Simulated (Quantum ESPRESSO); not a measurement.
# GaP: band edges against volume

How do the gap and the masses of GaP follow its volume? The cell was relaxed beforehand at this level; its volume lies 1.1 % under that of the starting entry.

Program: Quantum ESPRESSO 7.5. Level of theory: DFT PBEsol, scalar-relativistic, plane waves, GBRV ultrasoft pseudopotentials. Results are calculated unless marked as measured.

### Step 1. Starting point

It takes space group F-43m (No. 216, cubic). The conventional cell has a = 5.430 Å, b = 5.430 Å, c = 5.430 Å, α = 90.00°, β = 90.00°, γ = 90.00°. Ga has 4 P at 2.35 Å nearest. Nearest to P lie 4 Ga at 2.35 Å. Farther neighbours are not listed.

### Step 2. Ground state

The ground state of the cell from which the strained cells are made.

scf.in

```
 &control
    calculation='scf',
    prefix='x',
    outdir='./tmp',
    pseudo_dir='./pseudo',
    tprnfor=.true.,
    tstress=.true.,
 /
 &system
    ibrav=0,
    nat=2,
    ntyp=2,
    ecutwfc=45.0,
    ecutrho=270.0,
    occupations='fixed',
    nbnd=14,
 /
 &electrons
    conv_thr=1.0d-12,
    mixing_beta=0.7,
    electron_maxstep=100,
 /
ATOMIC_SPECIES
 Ga     69.7230  Ga.upf
 P      30.9738  P.upf
CELL_PARAMETERS angstrom
     0.000000000    2.714873575    2.714873575
     2.714873575    0.000000000    2.714873575
     2.714873575    2.714873575    0.000000000
ATOMIC_POSITIONS crystal
 Ga     0.000000000   0.000000000   0.000000000
 P      0.750000000   0.750000000   0.750000000
K_POINTS automatic
 8 8 8 0 0 0
```

Started as:

```sh
$ OMP_NUM_THREADS=1 mpirun -n 3 pw.x -nk 3 -in scf.in > scf.out
```

The log of the run:

```text
Program PWSCF v.7.5

     This program is part of the open-source Quantum ESPRESSO suite
     for quantum simulation of materials; please cite
         "P. Giannozzi et al., J. Phys.:Condens. Matter 21 395502 (2009);
         "P. Giannozzi et al., J. Phys.:Condens. Matter 29 465901 (2017);
         "P. Giannozzi et al., J. Chem. Phys. 152 154105 (2020);
     in publications or presentations arising from this work. More details at

     Message from routine setup:
[...]
Total force =     0.000000     Total SCF correction =     0.000000

     Computing stress (Cartesian axis) and pressure

          total   stress  (Ry/bohr**3)                   (kbar)     P=       -0.22
[...]
-0.00000000  -0.00000151  -0.00000000           -0.00       -0.22       -0.00
  -0.00000000  -0.00000000  -0.00000151           -0.00       -0.00       -0.22

     Writing all to output data dir ./tmp/x.save/ :
     XML data file, charge density, pseudopotentials, collected wavefunctions

   JOB DONE.
[key lines of the parts left out:]
!    total energy              =    -430.53102261 Ry
convergence has been achieved in  16 iterations
```

Wall time 11 s (3 MPI ranks of Intel Xeon at 2.80GHz (Skylake/Cascade Lake), shared host); peak memory 0.08 GiB.

Numbers from this step:

- free energy: -5857.6730 eV
- energy per atom: -2928.8365 eV
- volume per atom: 20.01 Å³
- pressure: -0.02200 GPa
- gap on the ground-state mesh: 1.494 eV

At this level the gap is 1.49 eV on the k-mesh of the self-consistent run, which can miss the band edges.

### Step 3. Cell, V/V0 = 1

The unstrained member of the series.

scf.in: that of step 2 with these lines changed.

```diff
@@ -14,7 +14,8 @@
     ecutrho=270.0,
-    occupations='fixed',
-    nbnd=14,
+    occupations='smearing',
+    smearing='gaussian',
+    degauss=0.001,
  /
  &electrons
-    conv_thr=1.0d-12,
+    conv_thr=1.0d-10,
     mixing_beta=0.7,
```

The log of the run:

```text
[banner, memory and clock lines left out]
Program PWSCF v.7.5

     Message from routine setup:
     using ibrav=0 with symmetry is DISCOURAGED, use correct ibrav instead

     G-vector sticks info

     bravais-lattice index     =            0
     lattice parameter (alat)  =       7.2554  a.u.
     unit-cell volume          =     270.0694 (a.u.)^3
     number of atoms/cell      =            2
     number of atomic types    =            2
[...]
Total force =     0.000000     Total SCF correction =     0.000000

     Computing stress (Cartesian axis) and pressure

          total   stress  (Ry/bohr**3)                   (kbar)     P=       -0.22
  -0.00000149  -0.00000000  -0.00000000           -0.22       -0.00       -0.00
  -0.00000000  -0.00000149   0.00000000           -0.00       -0.22        0.00
  -0.00000000   0.00000000  -0.00000149           -0.00        0.00       -0.22

     XML data file, charge density, pseudopotentials, collected wavefunctions
[key lines of the parts left out:]
!    total energy              =    -430.53102261 Ry
the Fermi energy is     8.7195 ev
convergence has been achieved in  12 iterations
```

Wall time 10 s (3 MPI ranks); peak memory 0.08 GiB.

The pressure is -0.02 GPa.

The run ends at a pressure of -0.02 GPa.

### Step 4. Band edges, V/V0 = 1

The curvature is taken from levels at small steps around each extremum, in 13 directions and at two step lengths.

bands.in

```
 &control
  verbosity = 'high'
    calculation='bands',
    prefix='x',
    outdir='./tmp',
    pseudo_dir='./pseudo',
 /
 &system
  nbnd = 20
    ibrav=0,
    nat=2,
    ntyp=2,
    ecutwfc=45.0,
    ecutrho=270.0,
    occupations='smearing',
    smearing='gaussian',
    degauss=0.001,
 /
 &electrons
  diago_full_acc = .true.
  diago_thr_init = 1.0d-9
    conv_thr=1.0d-10,
    mixing_beta=0.7,
    electron_maxstep=100,
 /
ATOMIC_SPECIES
 Ga     69.7230  Ga.upf
 P      30.9738  P.upf
CELL_PARAMETERS angstrom
     0.000000000    2.714873575    2.714873575
     2.714873575    0.000000000    2.714873575
     2.714873575    2.714873575    0.000000000
ATOMIC_POSITIONS crystal
 Ga     0.000000000   0.000000000   0.000000000
 P      0.750000000   0.750000000   0.750000000
K_POINTS crystal
 212
   0.000000000  0.429817959  0.429817959 1
   0.000000000  0.447101381  0.447101381 1
   0.017283422  0.429817959  0.447101381 1
   0.017283422  0.447101381  0.429817959 1
   0.012221225  0.442039184  0.454260409 1
  -0.012221225  0.442039184  0.429817959 1
   0.012221225  0.454260409  0.442039184 1
  -0.012221225  0.429817959  0.442039184 1
      [... 204 more points cut here ...]
```

Started as:

```sh
$ OMP_NUM_THREADS=1 mpirun -n 3 pw.x -nk 3 -in bands.in > bands.out
```

The log of the run:

```text
[banner, memory and clock lines left out]
Program PWSCF v.7.5

     Atomic positions and unit cell read from directory:
     ./tmp/x.save/

     Message from routine setup:
     using ibrav=0 with symmetry is DISCOURAGED, use correct ibrav instead

     G-vector sticks info

     bravais-lattice index     =            0
     lattice parameter (alat)  =       7.2554  a.u.
     unit-cell volume          =     270.0694 (a.u.)^3
     number of atoms/cell      =            2
     number of atomic types    =            2
     number of electrons       =        24.00
[...]
18.6523  19.9605  21.1724  21.1724

          k = 0.6079 0.0244 0.0000 (  1375 PWs)   bands (ev):

[...]
18.5219  19.8788  21.4074  21.4836

          k = 0.6079-0.0000 0.0244 (  1375 PWs)   bands (ev):

[...]
18.5219  19.8788  21.4074  21.4836

     [... levels at further points cut ...]
          k = 0.0106-0.0106-0.0106 (  1387 PWs)   bands (ev):

   -86.0830 -86.0830 -86.0830  -6.7306  -6.7303  -6.7303  -6.6251  -6.6251
    -4.8195   7.7474   7.7849   7.7849   9.6529  11.6124  11.6146  11.6146
    16.4286  17.4822  17.4822  20.0910

     XML data file, pseudopotentials, collected wavefunctions
```

Run time: 31 s. Hardware: 3 MPI ranks; peak memory 0.08 GiB; 90 s of CPU time.

Principal masses from central differences at 0.008 and 0.03 1/Å; none where several bands meet, where no mass tensor could be fitted or where the gap at the point is too small for a parabola; 0.04 and 0.08 1/Å away from Γ, extrapolated to zero step, since the plane-wave count jumps with k. Band extrema:

```csv
band,point,k1,k2,k3,valleys in the zone,degeneracy,E - E_VBM (eV),direct gap there (eV),m1 (m_e),m2 (m_e),m3 (m_e),DOS mass of one valley (m_e),conductivity mass (m_e),non-parabolicity (1/eV)
conduction,Γ-X 0.86,0,0.4298,0.4298,6,1,1.447,4.112,0.224,0.224,1.11,0.382,0.305,-
conduction,L,0,0,0.5,4,1,1.617,2.761,0.132,0.132,1.8,0.316,0.192,-
conduction,Γ,0,0,0,1,1,1.835,1.835,0.113,0.113,0.113,0.113,0.113,0.8
valence,Γ,0,0,0,1,3,0,1.835,-,-,-,-,-,-
```

The gap is 1.447 eV. Spin–orbit coupling, left out, would remix the top valence bands.

### Step 5. Cell, V/V0 = 0.98

The volume is imposed; shape and ions relax where symmetry leaves them free.

The cell differs from the one that the last finished run ended in (a 3.839 → 3.814 Å, b 3.839 → 3.814 Å, c 3.839 → 3.814 Å).

scf.in: that of step 3 with these lines changed.

```diff
@@ -27,5 +27,5 @@
 CELL_PARAMETERS angstrom
-     0.000000000    2.714873575    2.714873575
-     2.714873575    0.000000000    2.714873575
-     2.714873575    2.714873575    0.000000000
+     0.000000000    2.696652398    2.696652398
+     2.696652398    0.000000000    2.696652398
+     2.696652398    2.696652398    0.000000000
 ATOMIC_POSITIONS crystal
```

Started as:

```sh
$ OMP_NUM_THREADS=1 mpirun -n 3 pw.x -nk 3 -in scf.in > scf.out
```

The log of the run:

```text
[banner, memory and clock lines left out]
Program PWSCF v.7.5

     Message from routine setup:
     using ibrav=0 with symmetry is DISCOURAGED, use correct ibrav instead

     G-vector sticks info

     bravais-lattice index     =            0
     lattice parameter (alat)  =       7.2067  a.u.
     unit-cell volume          =     264.6680 (a.u.)^3
     number of atoms/cell      =            2
     number of atomic types    =            2
[...]
Total force =     0.000000     Total SCF correction =     0.000000

     Computing stress (Cartesian axis) and pressure

          total   stress  (Ry/bohr**3)                   (kbar)     P=       17.87
   0.00012147   0.00000000  -0.00000000           17.87        0.00       -0.00
  -0.00000000   0.00012147  -0.00000000           -0.00       17.87       -0.00
  -0.00000000  -0.00000000   0.00012147           -0.00       -0.00       17.87

     XML data file, charge density, pseudopotentials, collected wavefunctions
[key lines of the parts left out:]
!    total energy              =    -430.53053207 Ry
the Fermi energy is     9.1272 ev
convergence has been achieved in  11 iterations
```

Wall time 9.2 s (3 MPI ranks); peak memory 0.19 GiB.

The pressure is 1.79 GPa.

The run ends at a pressure of 1.79 GPa.

### Step 6. Band edges, V/V0 = 0.98

bands.in

```
 &control
  verbosity = 'high'
    calculation='bands',
    prefix='x',
    outdir='./tmp',
    pseudo_dir='./pseudo',
 /
 &system
  nbnd = 20
    ibrav=0,
    nat=2,
    ntyp=2,
    ecutwfc=45.0,
    ecutrho=270.0,
    occupations='smearing',
    smearing='gaussian',
    degauss=0.001,
 /
 &electrons
  diago_full_acc = .true.
  diago_thr_init = 1.0d-9
    conv_thr=1.0d-10,
    mixing_beta=0.7,
    electron_maxstep=100,
 /
ATOMIC_SPECIES
 Ga     69.7230  Ga.upf
 P      30.9738  P.upf
CELL_PARAMETERS angstrom
     0.000000000    2.696652398    2.696652398
     2.696652398    0.000000000    2.696652398
     2.696652398    2.696652398    0.000000000
ATOMIC_POSITIONS crystal
 Ga     0.000000000   0.000000000   0.000000000
 P      0.750000000   0.750000000   0.750000000
K_POINTS crystal
 212
   0.000000000  0.432461712  0.432461712 1
   0.000000000  0.449629134  0.449629134 1
   0.017167422  0.432461712  0.449629134 1
   0.017167422  0.449629134  0.432461712 1
   0.012139201  0.444600913  0.456740114 1
  -0.012139201  0.444600913  0.432461712 1
   0.012139201  0.456740114  0.444600913 1
  -0.012139201  0.432461712  0.444600913 1
      [... 204 more points cut here ...]
```

Started as:

```sh
$ OMP_NUM_THREADS=1 mpirun -n 3 pw.x -nk 3 -in bands.in > bands.out
```

The log of the run:

```text
[banner, memory and clock lines left out]
Program PWSCF v.7.5

     Atomic positions and unit cell read from directory:
     ./tmp/x.save/

     Message from routine setup:
     using ibrav=0 with symmetry is DISCOURAGED, use correct ibrav instead

     G-vector sticks info

     bravais-lattice index     =            0
     lattice parameter (alat)  =       7.2067  a.u.
     unit-cell volume          =     264.6680 (a.u.)^3
     number of atoms/cell      =            2
     number of atomic types    =            2
     number of electrons       =        24.00
[...]
19.1399  20.2894  21.5138  21.5138

          k = 0.6116 0.0243 0.0000 (  1343 PWs)   bands (ev):

[...]
19.0100  20.2122  21.7578  21.8261

          k = 0.6116 0.0000 0.0243 (  1343 PWs)   bands (ev):

[...]
19.0100  20.2122  21.7578  21.8261

     [... levels at further points cut ...]
          k = 0.0105-0.0105-0.0105 (  1363 PWs)   bands (ev):

   -85.8354 -85.8354 -85.8354  -6.4938  -6.4935  -6.4935  -6.3817  -6.3817
    -4.7022   8.0233   8.0591   8.0591  10.0917  11.8800  11.8820  11.8820
    16.7926  17.7829  17.7829  20.4268

     XML data file, pseudopotentials, collected wavefunctions
```

The job ended after 23 s (3 MPI ranks; peak memory 0.19 GiB).

Principal masses from central differences at 0.008 and 0.03 1/Å; none where several bands meet, where no mass tensor could be fitted or where the gap at the point is too small for a parabola; 0.04 and 0.08 1/Å away from Γ, extrapolated to zero step, since the plane-wave count jumps with k. Band extrema:

```csv
band,point,k1,k2,k3,valleys in the zone,degeneracy,E - E_VBM (eV),direct gap there (eV),m1 (m_e),m2 (m_e),m3 (m_e),DOS mass of one valley (m_e),conductivity mass (m_e),non-parabolicity (1/eV)
conduction,Γ-X 0.86,0,0.4325,0.4325,6,1,1.409,4.152,0.223,0.223,1.16,0.386,0.305,-
conduction,L,0,0.5,0,4,1,1.678,2.853,0.134,0.134,1.81,0.319,0.194,-
conduction,Γ,0,0,0,1,1,2.001,2.001,0.121,0.121,0.121,0.121,0.121,-
valence,Γ,0,0,0,1,3,0,2.001,-,-,-,-,-,-
```

The gap is 1.409 eV, -38 meV against the first member of the series.

### Step 7. Cell, V/V0 = 1.02

The cell differs from the one that the last finished run ended in (a 3.814 → 3.865 Å, b 3.814 → 3.865 Å, c 3.814 → 3.865 Å).

scf.in: that of step 5 with these lines changed.

```diff
@@ -27,5 +27,5 @@
 CELL_PARAMETERS angstrom
-     0.000000000    2.696652398    2.696652398
-     2.696652398    0.000000000    2.696652398
-     2.696652398    2.696652398    0.000000000
+     0.000000000    2.732853394    2.732853394
+     2.732853394    0.000000000    2.732853394
+     2.732853394    2.732853394    0.000000000
 ATOMIC_POSITIONS crystal
```

Started as:

```sh
$ OMP_NUM_THREADS=1 mpirun -n 3 pw.x -nk 3 -in scf.in > scf.out
```

The log of the run:

```text
[banner, memory and clock lines left out]
Program PWSCF v.7.5

     Message from routine setup:
     using ibrav=0 with symmetry is DISCOURAGED, use correct ibrav instead

     G-vector sticks info

     bravais-lattice index     =            0
     lattice parameter (alat)  =       7.3035  a.u.
     unit-cell volume          =     275.4708 (a.u.)^3
     number of atoms/cell      =            2
     number of atomic types    =            2
[...]
Total force =     0.000000     Total SCF correction =     0.000000

     Computing stress (Cartesian axis) and pressure

          total   stress  (Ry/bohr**3)                   (kbar)     P=      -16.57
  -0.00011262   0.00000000   0.00000000          -16.57        0.00        0.00
   0.00000000  -0.00011262   0.00000000            0.00      -16.57        0.00
  -0.00000000   0.00000000  -0.00011262           -0.00        0.00      -16.57

     XML data file, charge density, pseudopotentials, collected wavefunctions
[key lines of the parts left out:]
!    total energy              =    -430.53088454 Ry
the Fermi energy is     8.3251 ev
convergence has been achieved in  12 iterations
```

The job ended after 9 s (3 MPI ranks; peak memory 0.19 GiB).

The pressure is -1.66 GPa.

The run ends at a pressure of -1.66 GPa.

### Step 8. Band edges, V/V0 = 1.02

bands.in

```
 &control
  verbosity = 'high'
    calculation='bands',
    prefix='x',
    outdir='./tmp',
    pseudo_dir='./pseudo',
 /
 &system
  nbnd = 20
    ibrav=0,
    nat=2,
    ntyp=2,
    ecutwfc=45.0,
    ecutrho=270.0,
    occupations='smearing',
    smearing='gaussian',
    degauss=0.001,
 /
 &electrons
  diago_full_acc = .true.
  diago_thr_init = 1.0d-9
    conv_thr=1.0d-10,
    mixing_beta=0.7,
    electron_maxstep=100,
 /
ATOMIC_SPECIES
 Ga     69.7230  Ga.upf
 P      30.9738  P.upf
CELL_PARAMETERS angstrom
     0.000000000    2.732853394    2.732853394
     2.732853394    0.000000000    2.732853394
     2.732853394    2.732853394    0.000000000
ATOMIC_POSITIONS crystal
 Ga     0.000000000   0.000000000   0.000000000
 P      0.750000000   0.750000000   0.750000000
K_POINTS crystal
 212
   0.000000000  0.429007856  0.429007856 1
   0.000000000  0.446405741  0.446405741 1
   0.017397885  0.429007856  0.446405741 1
   0.017397885  0.446405741  0.429007856 1
   0.012302163  0.441310018  0.453612181 1
  -0.012302163  0.441310018  0.429007856 1
   0.012302163  0.453612181  0.441310018 1
  -0.012302163  0.429007856  0.441310018 1
      [... 204 more points cut here ...]
```

Started as:

```sh
$ OMP_NUM_THREADS=1 mpirun -n 3 pw.x -nk 3 -in bands.in > bands.out
```

The log of the run:

```text
[banner, memory and clock lines left out]
Program PWSCF v.7.5

     Atomic positions and unit cell read from directory:
     ./tmp/x.save/

     Message from routine setup:
     using ibrav=0 with symmetry is DISCOURAGED, use correct ibrav instead

     G-vector sticks info

     bravais-lattice index     =            0
     lattice parameter (alat)  =       7.3035  a.u.
     unit-cell volume          =     275.4708 (a.u.)^3
     number of atoms/cell      =            2
     number of atomic types    =            2
     number of electrons       =        24.00
[...]
18.2031  19.6516  20.8152  20.8152

          k = 0.6067 0.0246-0.0000 (  1393 PWs)   bands (ev):

[...]
18.0758  19.5671  21.0397  21.1216

          k = 0.6067 0.0000 0.0246 (  1393 PWs)   bands (ev):

[...]
18.0758  19.5671  21.0397  21.1216

     [... levels at further points cut ...]
          k = 0.0107-0.0107-0.0107 (  1411 PWs)   bands (ev):

   -86.3227 -86.3227 -86.3227  -6.9602  -6.9599  -6.9599  -6.8609  -6.8609
    -4.9326   7.4823   7.5218   7.5218   9.2302  11.3543  11.3568  11.3568
    16.0788  17.1926  17.1926  19.7671

     XML data file, pseudopotentials, collected wavefunctions
```

Elapsed: 25 s, on 3 MPI ranks; peak memory 0.19 GiB.

Principal masses from central differences at 0.008 and 0.03 1/Å; none where several bands meet, where no mass tensor could be fitted or where the gap at the point is too small for a parabola; 0.04 and 0.08 1/Å away from Γ, extrapolated to zero step, since the plane-wave count jumps with k. Band extrema:

```csv
band,point,k1,k2,k3,valleys in the zone,degeneracy,E - E_VBM (eV),direct gap there (eV),m1 (m_e),m2 (m_e),m3 (m_e),DOS mass of one valley (m_e),conductivity mass (m_e),non-parabolicity (1/eV)
conduction,Γ-X 0.86,0,0.429,0.429,6,1,1.482,4.078,0.226,0.226,1.08,0.38,0.307,-
conduction,L,0,0.5,0,4,1,1.557,2.673,0.131,0.131,1.79,0.313,0.19,-
conduction,Γ,0,0,0,1,1,1.673,1.673,0.104,0.104,0.104,0.104,0.104,0.83
valence,Γ,0,0,0,1,3,0,1.673,-,-,-,-,-,-
```

The gap is 1.482 eV, +35 meV against the first member of the series.

### Step 9. Cell, V/V0 = 0.96

The cell differs from the one that the last finished run ended in (a 3.865 → 3.788 Å, b 3.865 → 3.788 Å, c 3.865 → 3.788 Å).

scf.in: that of step 7 with these lines changed.

```diff
@@ -27,5 +27,5 @@
 CELL_PARAMETERS angstrom
-     0.000000000    2.732853394    2.732853394
-     2.732853394    0.000000000    2.732853394
-     2.732853394    2.732853394    0.000000000
+     0.000000000    2.678181596    2.678181596
+     2.678181596    0.000000000    2.678181596
+     2.678181596    2.678181596    0.000000000
 ATOMIC_POSITIONS crystal
```

Started as:

```sh
$ OMP_NUM_THREADS=1 mpirun -n 3 pw.x -nk 3 -in scf.in > scf.out
```

The log of the run:

```text
[banner, memory and clock lines left out]
Program PWSCF v.7.5

     Message from routine setup:
     using ibrav=0 with symmetry is DISCOURAGED, use correct ibrav instead

     G-vector sticks info

     bravais-lattice index     =            0
     lattice parameter (alat)  =       7.1574  a.u.
     unit-cell volume          =     259.2667 (a.u.)^3
     number of atoms/cell      =            2
     number of atomic types    =            2
[...]
Total force =     0.000000     Total SCF correction =     0.000000

     Computing stress (Cartesian axis) and pressure

          total   stress  (Ry/bohr**3)                   (kbar)     P=       38.38
   0.00026088  -0.00000000  -0.00000000           38.38       -0.00       -0.00
  -0.00000000   0.00026088   0.00000000           -0.00       38.38        0.00
  -0.00000000   0.00000000   0.00026088           -0.00        0.00       38.38

     XML data file, charge density, pseudopotentials, collected wavefunctions
[key lines of the parts left out:]
!    total energy              =    -430.52931363 Ry
the Fermi energy is     9.5488 ev
convergence has been achieved in  11 iterations
```

Run time: 8.2 s. Hardware: 3 MPI ranks; peak memory 0.2 GiB; 24 s of CPU time.

The pressure is 3.84 GPa.

The run ends at a pressure of 3.84 GPa.

(Continued in part 2 of 3.)

[Launcher and loader lines and one remark on files are left out of these logs.]

[Logs are printed without paths, hosts, clocks, repeated set-up lines and the standing remarks that a program may print on its own settings, such as how far it seeks lower states.]

[Hosts, paths, dates, database ids (printed as entryN), source tags and the programs' standing remarks are cut or masked in the printed files.]
